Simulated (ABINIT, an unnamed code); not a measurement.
# Quasiparticle gap of LiCl (Fm-3m) in ABINIT, part 2 of 3

How does a plane-wave GW calculation on LiCl (Fm-3m) run from the first input to the gap?

ABINIT 10.8.3.22 (patched build); LDA and many-body steps on it, plane waves. Known limits of the many-body steps: not at the basis limit; coarse k mesh.

So far. Step 2 (Ground state): The gap is direct, at Γ.

The database entry behind the starting cell differs from later determinations by our own check (0.1 to 0.3 % short, probably kX units), so it need not match the best structure at ambient conditions.

### Step 3. Bands along the symmetry lines

Level of this step: DFT, LDA, plane waves, norm-conserving pseudopotentials (ABINIT).

The cheap functional maps the bands first; the places of the edges decide which points the dearer methods must see.

File run.abi:

```
acell 3*1.0 Angstrom
rprim 
  0.000000000000 2.564770000000 2.564770000000
  2.564770000000 0.000000000000 2.564770000000
  2.564770000000 2.564770000000 -0.000000000000
ntypat 2
znucl 3 17
natom 2
typat 1 2
xred 
  0.000000000000 0.000000000000 0.000000000000
  0.500000000000 0.500000000000 0.500000000000
pp_dirpath "pseudos"
pseudos "Li.upf, Cl.upf"
ecut 33
iscf -2
irdden 1
kptopt 0
nkpt 50
kpt 
  0.00000000 0.00000000 0.00000000
  0.06250000 0.00000000 0.06250000
  0.12500000 0.00000000 0.12500000
  0.18750000 0.00000000 0.18750000
  0.25000000 0.00000000 0.25000000
  0.31250000 0.00000000 0.31250000
  0.37500000 0.00000000 0.37500000
  0.43750000 0.00000000 0.43750000
  0.50000000 0.00000000 0.50000000
  0.51562500 0.03125000 0.51562500
  0.53125000 0.06250000 0.53125000
  0.54687500 0.09375000 0.54687500
  0.56250000 0.12500000 0.56250000
  0.57812500 0.15625000 0.57812500
  0.59375000 0.18750000 0.59375000
  0.60937500 0.21875000 0.60937500
  0.62500000 0.25000000 0.62500000
  0.37500000 0.37500000 0.75000000
  0.32812500 0.32812500 0.65625000
  0.28125000 0.28125000 0.56250000
  0.23437500 0.23437500 0.46875000
  0.18750000 0.18750000 0.37500000
  0.14062500 0.14062500 0.28125000
  0.09375000 0.09375000 0.18750000
  0.04687500 0.04687500 0.09375000
  0.00000000 0.00000000 0.00000000
  0.06250000 0.06250000 0.06250000
  0.12500000 0.12500000 0.12500000
  0.18750000 0.18750000 0.18750000
  0.25000000 0.25000000 0.25000000
  0.31250000 0.31250000 0.31250000
  0.37500000 0.37500000 0.37500000
  0.43750000 0.43750000 0.43750000
  0.50000000 0.50000000 0.50000000
  0.50000000 0.46875000 0.53125000
  0.50000000 0.43750000 0.56250000
  0.50000000 0.40625000 0.59375000
  0.50000000 0.37500000 0.62500000
  0.50000000 0.34375000 0.65625000
  0.50000000 0.31250000 0.68750000
  0.50000000 0.28125000 0.71875000
  0.50000000 0.25000000 0.75000000
  0.50000000 0.21875000 0.71875000
  0.50000000 0.18750000 0.68750000
  0.50000000 0.15625000 0.65625000
  0.50000000 0.12500000 0.62500000
  0.50000000 0.09375000 0.59375000
  0.50000000 0.06250000 0.56250000
  0.50000000 0.03125000 0.53125000
  0.50000000 0.00000000 0.50000000
istwfk *1
nband 12
nbdbuf 2
tolwfr 1e-08
nstep 40
prtwf 0
prtvol 0
indata_prefix "in"
outdata_prefix "out"
tmpdata_prefix "tmp"
```

Run with:

```console
> abinit run.abi > log
```

Numbers of over 12 decimals in the logs are rounded to 6 here.

What it wrote:

```text
.Version 10.8.3.22 of ABINIT. v10.8.2 released Aug 2026.

 Symmetries : space group Fm -3 m (#225); Bravais cF (face-center cubic)
[... echo of the input left out ...]
== DATASET  1 ==================================================================
-   mpi_nproc: 1, omp_nthreads: -1 (-1 if OMP is not activated)

--- !DatasetInfo
iteration_state: {dtset: 1, }
dimensions: {natom: 2, nkpt: 50, mband: 12, nsppol: 1, nspinor: 1, nspden: 1, mpw: 2085, }
cutoff_energies: {ecut:  33.0, pawecutdg:  -1.0, }
electrons: {nelect:   1.00000000E+01, charge:   0.00000000E+00, occopt:   1.00000000E+00, tsmear:   1.00000000E-02, }

 Real(R)+Recip(G) space primitive vectors, cartesian coordinates (Bohr,Bohr^-1):
 R(1)=  0.0000000  4.8467129  4.8467129  G(1)= -0.1031627  0.1031627  0.1031627
 R(2)=  4.8467129  0.0000000  4.8467129  G(2)=  0.1031627 -0.1031627  0.1031627
 R(3)=  4.8467129  4.8467129  0.0000000  G(3)=  0.1031627  0.1031627 -0.1031627
 Unit cell volume ucvol=  2.2770464E+02 bohr^3
 Angles (23,13,12)=  6.00000000E+01  6.00000000E+01  6.00000000E+01 degrees

 getcut: wavevector=  0.0000  0.0000  0.0000  ngfft=  36  36  36
         ecut(hartree)=     33.000   => boxcut(ratio)=   2.03104

--- Pseudopotential description ------------------------------------------------
- Li Generated using ONCVPSP code by D. R. Hamann
-  3.00000   3.00000  180309                  znucl, zion, pspdat
12 -1012 1 -1 1944                            pspcod,pspxc,lmax,lloc,mmax
     nproj     2     2     0
  pspatm : epsatm=    2.61415252
         --- l  ekb(1:nproj) -->
             0   -4.854561   -1.448487
             1   -2.179236   -0.444438
 pspatm: atomic psp has been read  and splines computed

- Cl Generated using ONCVPSP code by D. R. Hamann
- 17.00000   7.00000  180309                  znucl, zion, pspdat
12 -1012 2 -1 1016                            pspcod,pspxc,lmax,lloc,mmax
     nproj     2     2     2
  pspatm : epsatm=    8.88507506
         --- l  ekb(1:nproj) -->
             0    8.195043    0.715728
[...]
pspatm: atomic psp has been read  and splines computed

--------------------------------------------------------------------------------

================================================================================
 prteigrs : about to open file out_EIG
 Non-SCF case, kpt    1 (  0.00000  0.00000  0.00000), residuals and eigenvalues=
  7.96E-09  7.21E-09  1.41E-09  2.55E-09  5.12E-09  2.96E-09  4.89E-09  7.49E-09
  7.85E-09  6.22E-09  4.06E-05  3.70E-06
 -1.5565E+00 -4.8741E-01  3.0188E-03  3.0188E-03  3.0188E-03  2.2311E-01
  4.2866E-01  4.2866E-01  4.2866E-01  5.2225E-01  5.2314E-01  5.2502E-01
 Non-SCF case, kpt    2 (  0.06250  0.00000  0.06250), residuals and eigenvalues=
  4.23E-09  6.60E-09  1.71E-09  1.17E-09  6.35E-09  1.48E-09  6.60E-09  6.27E-09
  5.81E-09  2.73E-09  3.35E-05  7.15E-09
 -1.5565E+00 -4.8643E-01 -1.8612E-03  1.1805E-03  1.1805E-03  2.3014E-01
[...]
Non-SCF case, kpt    3 (  0.12500  0.00000  0.12500), residuals and eigenvalues=
  1.18E-09  7.93E-09  5.43E-09  1.04E-09  2.69E-09  1.02E-09  7.59E-09  6.80E-09
  5.09E-09  6.46E-09  2.11E-04  1.39E-08
[...]
Non-SCF case, kpt   49 (  0.50000  0.03125  0.53125), residuals and eigenvalues=
[...]
Non-SCF case, kpt   50 (  0.50000  0.00000  0.50000), residuals and eigenvalues=
[...]
-1.5563E+00 -4.5657E-01 -1.0689E-01 -3.8766E-02 -3.8766E-02  2.8169E-01
  2.9533E-01  4.4743E-01  5.0772E-01  5.0772E-01  6.0771E-01  6.6064E-01

--- !ResultsGS
iteration_state: {dtset: 1, }
comment   : Summary of ground state results
lattice_vectors:
- [  0.0000000,   4.8467129,   4.8467129, ]
- [  4.8467129,   0.0000000,   4.8467129, ]
- [  4.8467129,   4.8467129,  -0.0000000, ]
lattice_lengths: [   6.85429,    6.85429,    6.85429, ]
lattice_angles: [ 60.000,  60.000,  60.000, ] # degrees, (23, 13, 12)
lattice_volume:   2.2770464E+02
convergence: {deltae:  0.000E+00, res2:  0.000E+00, residm:  9.875E-09, diffor:  0.000E+00, }
etotal    :  -2.36532230E+01
entropy   :   0.00000000E+00
fermie    :   3.01875738E-03
cartesian_stress_tensor: null
pressure_GPa: null
xred      :
- [  0.0000E+00,   0.0000E+00,   0.0000E+00, Li]
- [  5.0000E-01,   5.0000E-01,   5.0000E-01, Cl]
cartesian_forces: null
force_length_stats: {min: null, max: null, mean: null, }

 Integrated electronic density in atomic spheres:
 ------------------------------------------------
 Atom  Sphere_radius  Integrated_density
[...]
================================================================================

 ----iterations are completed or convergence reached----

 Mean square residual over all n,k,spin=   47.210E-10; max=  98.754E-10
 reduced coordinates (array xred) for    2 atoms
       0.000000000000      0.000000000000      0.000000000000
       0.500000000000      0.500000000000      0.500000000000

 cartesian coordinates (angstrom) at end:
[...]
length scales=  1.889726125908  1.889726125908  1.889726125908 bohr
              =  1.000000000000  1.000000000000  1.000000000000 angstroms
 prteigrs : about to open file out_EIG
 Eigenvalues (hartree) for nkpt=  50  k points:
 kpt#   1, nband= 12, wtk=  1.00000, kpt=  0.0000  0.0000  0.0000 (reduced coord)
[...]
kpt#   2, nband= 12, wtk=  1.00000, kpt=  0.0625  0.0000  0.0625 (reduced coord)
[...]
kpt#   3, nband= 12, wtk=  1.00000, kpt=  0.1250  0.0000  0.1250 (reduced coord)
[...]
kpt#  49, nband= 12, wtk=  1.00000, kpt=  0.5000  0.0313  0.5313 (reduced coord)
  -1.55634   -0.45659   -0.10639   -0.03966   -0.03870    0.28279    0.29700    0.44598
   0.50009    0.50875    0.61496    0.65947
 kpt#  50, nband= 12, wtk=  1.00000, kpt=  0.5000  0.0000  0.5000 (reduced coord)
  -1.55634   -0.45657   -0.10689   -0.03877   -0.03877    0.28169    0.29533    0.44743
   0.50772    0.50772    0.60771    0.66064

== END DATASET(S) ==============================================================
================================================================================

 -outvars: echo values of variables after computation  --------
            nband          12
             nkpt          50
          spgroup         225
 [... the other variables as echoed above ...]

 Calculation completed.
```

This step gave:

- gap: 5.985 eV
- k of the valence top: 0.0938, 0.0938, 0.1875
- k of the conduction bottom: 0, 0, 0
- least direct gap: 5.989 eV

The gap is 5.985 eV, −0.004 eV from the run before at this level.

The electronic bands at the labelled points (eV, zero at the top of the highest filled band; v1 is the highest filled band, c1 the lowest empty one):

| point | v4 | v3 | v2 | v1 | c1 | c2 | c3 | c4 |
| --- | --- | --- | --- | --- | --- | --- | --- | --- |
| Γ | -13.35 | 0.00 | 0.00 | 0.00 | 5.99 | 11.58 | 11.58 | 11.58 |
| halfway | -12.97 | -1.57 | -0.61 | -0.61 | 8.24 | 9.21 | 9.39 | 12.16 |
| X | -12.51 | -2.99 | -1.14 | -1.14 | 7.58 | 7.95 | 12.09 | 13.73 |
| halfway | -12.51 | -2.89 | -1.37 | -1.07 | 7.69 | 8.41 | 11.79 | 12.76 |
| U | -12.54 | -2.57 | -1.84 | -0.86 | 7.75 | 9.63 | 11.11 | 11.39 |
| jump to K | -12.54 | -2.57 | -1.84 | -0.86 | 7.75 | 9.63 | 11.11 | 11.39 |
| halfway | -12.96 | -1.77 | -0.90 | -0.09 | 7.60 | 9.76 | 10.00 | 10.56 |
| Γ | -13.35 | 0.00 | 0.00 | 0.00 | 5.99 | 11.58 | 11.58 | 11.58 |
| halfway | -13.07 | -1.64 | -0.14 | -0.14 | 6.87 | 10.33 | 10.33 | 10.65 |
| L | -12.76 | -2.90 | -0.26 | -0.26 | 6.39 | 9.14 | 9.14 | 12.66 |
| halfway | -12.65 | -2.62 | -1.36 | -0.60 | 7.87 | 9.00 | 10.19 | 11.43 |
| W | -12.52 | -2.20 | -2.20 | -1.09 | 9.26 | 9.77 | 10.11 | 10.11 |
| halfway | -12.51 | -2.78 | -1.49 | -1.12 | 8.06 | 8.62 | 11.50 | 11.80 |
| X | -12.51 | -2.99 | -1.14 | -1.14 | 7.58 | 7.95 | 12.09 | 13.73 |

The electronic bands as a text plot (rows in eV, shown from -8.0 to 11.7 only):

```
   11.2 |++++     +     +++      +++++++++++ ++       ++    ++
   10.4 |  +++             ++++++++++    ++++         +++++++
    9.6 |    +++++       ++   +++++          ++++ ++++   ++++
    8.8 |       ++     ++                        ++++++++  +++
    8.0 |     +++++++++++++++++++                     +      ++++
    7.1 |    +                   ++        ++++     ++
    6.3 |++++                      ++++++++    +++++
    5.5 |
    4.7 |
    3.9 |
    3.1 |
    2.2 |
    1.4 |
    0.6 |
   -0.2 |*******            ***************************
   -1.0 |    *  ************  *******      *         ************
   -1.9 |     ****      *********           ***        *******
   -2.7 |         *********                    **********  ******
   -3.5 |
   -4.3 |
   -5.1 |
   -6.0 |
   -6.8 |
   -7.6 |
         Γ           X  U|K            Γ         L        W     X
```

### Step 4. Empty states on the mesh, 4×4×4 mesh, 176 bands

The sums over transitions need many empty states on a uniform mesh; this step solves for them.

File run.abi:

```
acell 3*1.0 Angstrom
rprim 
  0.000000000000 2.564770000000 2.564770000000
  2.564770000000 0.000000000000 2.564770000000
  2.564770000000 2.564770000000 -0.000000000000
ntypat 2
znucl 3 17
natom 2
typat 1 2
xred 
  0.000000000000 0.000000000000 0.000000000000
  0.500000000000 0.500000000000 0.500000000000
pp_dirpath "pseudos"
pseudos "Li.upf, Cl.upf"
ecut 33
ngkpt 4 4 4
nshiftk 1
shiftk 0 0 0
kptopt 1
chksymbreak 0
iscf -2
irdden 1
istwfk *1
nband 176
nbdbuf 16
tolwfr 1e-09
nstep 60
prtvol 0
indata_prefix "in"
outdata_prefix "out"
tmpdata_prefix "tmp"
```

Run with:

```console
> abinit run.abi > log
```

What it wrote:

```text
.Version 10.8.3.22 of ABINIT. v10.8.2 released Aug 2026.

 Symmetries : space group Fm -3 m (#225); Bravais cF (face-center cubic)
[... echo of the input left out ...]
== DATASET  1 ==================================================================
-   mpi_nproc: 1, omp_nthreads: -1 (-1 if OMP is not activated)

--- !DatasetInfo
iteration_state: {dtset: 1, }
dimensions: {natom: 2, nkpt: 8, mband: 176, nsppol: 1, nspinor: 1, nspden: 1, mpw: 2085, }
cutoff_energies: {ecut:  33.0, pawecutdg:  -1.0, }
electrons: {nelect:   1.00000000E+01, charge:   0.00000000E+00, occopt:   1.00000000E+00, tsmear:   1.00000000E-02, }

 Real(R)+Recip(G) space primitive vectors, cartesian coordinates (Bohr,Bohr^-1):
 R(1)=  0.0000000  4.8467129  4.8467129  G(1)= -0.1031627  0.1031627  0.1031627
 R(2)=  4.8467129  0.0000000  4.8467129  G(2)=  0.1031627 -0.1031627  0.1031627
 R(3)=  4.8467129  4.8467129  0.0000000  G(3)=  0.1031627  0.1031627 -0.1031627
 Unit cell volume ucvol=  2.2770464E+02 bohr^3
 Angles (23,13,12)=  6.00000000E+01  6.00000000E+01  6.00000000E+01 degrees

 getcut: wavevector=  0.0000  0.0000  0.0000  ngfft=  36  36  36
         ecut(hartree)=     33.000   => boxcut(ratio)=   2.03104

--- Pseudopotential description ------------------------------------------------
- Li Generated using ONCVPSP code by D. R. Hamann
-  3.00000   3.00000  180309                  znucl, zion, pspdat
12 -1012 1 -1 1944                            pspcod,pspxc,lmax,lloc,mmax
     nproj     2     2     0
  pspatm : epsatm=    2.61415252
         --- l  ekb(1:nproj) -->
             0   -4.854561   -1.448487
             1   -2.179236   -0.444438
 pspatm: atomic psp has been read  and splines computed

- Cl Generated using ONCVPSP code by D. R. Hamann
- 17.00000   7.00000  180309                  znucl, zion, pspdat
12 -1012 2 -1 1016                            pspcod,pspxc,lmax,lloc,mmax
     nproj     2     2     2
  pspatm : epsatm=    8.88507506
         --- l  ekb(1:nproj) -->
             0    8.195043    0.715728
[...]
pspatm: atomic psp has been read  and splines computed

--------------------------------------------------------------------------------

================================================================================
 prteigrs : about to open file out_EIG
 Non-SCF case, kpt    1 (  0.00000  0.00000  0.00000), residuals and eigenvalues=
  4.14E-10  2.53E-10  2.18E-10  6.64E-10  5.75E-11  3.76E-10  2.21E-11  2.35E-11
  3.14E-10  1.32E-11  1.70E-10  7.49E-10  2.60E-11  2.06E-11  1.57E-10  6.05E-10
  1.71E-11  2.95E-11  3.18E-11  4.33E-11  1.11E-10  3.73E-10  4.48E-11  4.78E-11
[...]
-1.5565E+00 -4.8741E-01  3.0188E-03  3.0188E-03  3.0188E-03  2.2311E-01
  4.2866E-01  4.2866E-01  4.2866E-01  5.2225E-01  5.2225E-01  5.2225E-01
  5.2505E-01  5.2505E-01  5.9545E-01  9.7871E-01  1.0866E+00  1.0866E+00
[...]
5.4948E+00  5.5934E+00  5.5934E+00  5.5944E+00  5.5944E+00  5.5944E+00
  5.5965E+00  5.8448E+00  5.8448E+00  5.8448E+00  5.9455E+00  5.9455E+00
  6.2145E+00  6.2212E+00
 prteigrs : prtvol=0 or 1, do not print more k-points.

--- !ResultsGS
iteration_state: {dtset: 1, }
comment   : Summary of ground state results
lattice_vectors:
- [  0.0000000,   4.8467129,   4.8467129, ]
- [  4.8467129,   0.0000000,   4.8467129, ]
- [  4.8467129,   4.8467129,  -0.0000000, ]
lattice_lengths: [   6.85429,    6.85429,    6.85429, ]
lattice_angles: [ 60.000,  60.000,  60.000, ] # degrees, (23, 13, 12)
lattice_volume:   2.2770464E+02
convergence: {deltae:  0.000E+00, res2:  0.000E+00, residm:  9.986E-10, diffor:  0.000E+00, }
etotal    :  -2.36532230E+01
entropy   :   0.00000000E+00
fermie    :   3.01875738E-03
cartesian_stress_tensor: null
pressure_GPa: null
xred      :
- [  0.0000E+00,   0.0000E+00,   0.0000E+00, Li]
- [  5.0000E-01,   5.0000E-01,   5.0000E-01, Cl]
cartesian_forces: null
force_length_stats: {min: null, max: null, mean: null, }

 Integrated electronic density in atomic spheres:
 ------------------------------------------------
 Atom  Sphere_radius  Integrated_density
[...]
================================================================================

 ----iterations are completed or convergence reached----

 Mean square residual over all n,k,spin=   32.938E-11; max=  99.865E-11
 reduced coordinates (array xred) for    2 atoms
       0.000000000000      0.000000000000      0.000000000000
       0.500000000000      0.500000000000      0.500000000000

 cartesian coordinates (angstrom) at end:
    1      0.000000     0.000000     0.000000
    2      2.564770     2.564770     2.564770
 length scales=  1.889726125908  1.889726125908  1.889726125908 bohr
              =  1.000000000000  1.000000000000  1.000000000000 angstroms
 prteigrs : about to open file out_EIG
 Eigenvalues (hartree) for nkpt=   8  k points:
 kpt#   1, nband=176, wtk=  0.01563, kpt=  0.0000  0.0000  0.0000 (reduced coord)
[...]
5.45267    5.45267    5.49479    5.59344    5.59344    5.59444    5.59444    5.59444
   5.59653    5.84477    5.84477    5.84477    5.94553    5.94554    6.21449    6.22124
 prteigrs : prtvol=0 or 1, do not print more k-points.

== END DATASET(S) ==============================================================
================================================================================

 -outvars: echo values of variables after computation  --------
            nband         176
             nkpt           8
          spgroup         225
 [... the other variables as echoed above ...]

 Calculation completed.
```

Numbers from this step:

| Quantity | Value |
| --- | --- |
| gap | 5.989 eV |
| k of the valence top | 0, 0, 0 |
| k of the conduction bottom | 0, 0, 0 |
| least direct gap | 5.989 eV |
| k points computed | 8 |
| lowest point of the top converged band, above the valence top | 148.2925 eV |

On this mesh the gap is 5.989 eV.

### Step 5. Screening, 4×4×4 mesh, 160 bands, screening to 217.7 eV

The RPA dielectric matrix is built and inverted for each q.

This step: RPA screening on LDA, plane waves, norm-conserving pseudopotentials.

run.abi: that of step 4 with these lines changed.

```diff
@@ -20,10 +20,11 @@
 chksymbreak 0
-iscf -2
-irdden 1
 istwfk *1
-nband 176
-nbdbuf 16
-tolwfr 1e-09
-nstep 60
-prtvol 0
+occopt 1
+irdwfk 1
+optdriver 3
+nband 160
+ecuteps 8
+inclvkb 2
+awtr 1
+symchi 1
 indata_prefix "in"
```

Run with:

```console
> abinit run.abi > log
```

What it wrote:

```text
.Version 10.8.3.22 of ABINIT. v10.8.2 released Aug 2026.

 Symmetries : space group Fm -3 m (#225); Bravais cF (face-center cubic)
[... echo of the input left out ...]
== DATASET  1 ==================================================================
-   mpi_nproc: 1, omp_nthreads: -1 (-1 if OMP is not activated)

--- !DatasetInfo
iteration_state: {dtset: 1, }
dimensions: {natom: 2, nkpt: 8, mband: 160, nsppol: 1, nspinor: 1, nspden: 1, mpw: 2085, }
cutoff_energies: {ecut:  33.0, pawecutdg:  -1.0, }
electrons: {nelect:   1.00000000E+01, charge:   0.00000000E+00, occopt:   1.00000000E+00, tsmear:   1.00000000E-02, }

 SCREENING: Calculation of the susceptibility and dielectric matrices

 Based on a program developped by R.W. Godby, V. Olevano, G. Onida, and L. Reining.
 Incorporated in ABINIT by V. Olevano, G.-M. Rignanese, and M. Torrent.
.Using double precision arithmetic ; gwpc =  8

[... cell and pseudopotentials left out ...]
--------------------------------------------------------------------------------

 ==== K-mesh for the wavefunctions ====
 Number of points in the irreducible wedge :     8
[... list of points left out ...]
 Together with 48 symmetry operations and time-reversal symmetry
 yields    64 points in the full Brillouin Zone.

 ==== Q-mesh for the screening function ====
 Number of points in the irreducible wedge :     8
[... list of points left out ...]
 Together with 48 symmetry operations and time-reversal symmetry
 yields    64 points in the full Brillouin Zone.

 setmesh: FFT mesh size selected  =    27x   27x   27
          total number of points  =        19683

 vcoul_init : cutoff-mode = AUXILIARY_FUNCTION
 q-points for optical limit:   1
     1)      0.000010    0.000020    0.000030

- screening: taking advantage of time-reversal symmetry
- Maximum band index for partially occupied states nbvw = 5
- Remaining bands to be divided among processors   nbcw = 155
- Number of bands treated by each node ~155

 Number of electrons calculated from density =   10.0000; Expected =   10.0000
 average of density, n =  0.043917
 r_s =    1.7583
 omega_plasma =   20.2148 [eV]

 calculating chi0 at frequencies [eV] :
  1    0.000000E+00    0.000000E+00
  2    0.000000E+00    2.021481E+01

--------------------------------------------------------------------------------
  q-point number  1        q = ( 0.000000, 0.000000, 0.000000) [r.l.u.]
--------------------------------------------------------------------------------
[... chi0 elements left out ...]
 For q-point:  0.000010 0.000020 0.000030
  dielectric constant =   2.9958
  dielectric constant without local fields =   3.5129

  Average fulfillment of the sum rule on Im[epsilon] for q-point    1 :     86.94  [%]
[... wings left out ...]
  q-point number  2        q = ( 0.250000, 0.000000, 0.000000) [r.l.u.]
--------------------------------------------------------------------------------
[... chi0 elements left out ...]
  Average fulfillment of the sum rule on Im[epsilon] for q-point    2 :     90.30  [%]

 [... 6 further q-points ...]
```

Numbers from this step:

```
ε∞ with local fields, on this mesh, along the program's q direction : 2.996
the same without local fields                                       : 3.513
plasma frequency                                                    : 20.21 eV
plane waves in the screening matrix                                 : 259
```

Local fields lower ε∞ by 15 %. On a Γ-centred mesh this coarse the value itself is usually too large, while a short band sum pulls it down.

(Continued in part 3 of 3.)

[Paths, hosts, dates, memory and timing lines, banners, echoed tables and standing remarks are left out of the program output.]

[Logs are printed without paths, hosts, clocks, repeated set-up lines and the standing remarks that a program may print on its own settings, such as how far it seeks lower states.]

[Runs of the session that timed out or met a known fault of the program may be left out.]

[Hosts, paths, dates, database ids (printed as entryN), source tags and the programs' standing remarks are cut or masked in the printed files.]

[G0W0 gaps are taken among the corrected bands and points alone; a level outside them can change the order at an edge.]

[Where the unnamed code stands beside ABINIT at settings called matched, ABINIT's density can come from a denser mesh and the files from another edition; pairs whose starting gaps differed by over 0.03 eV were left out, so agreement reads better than it is.]
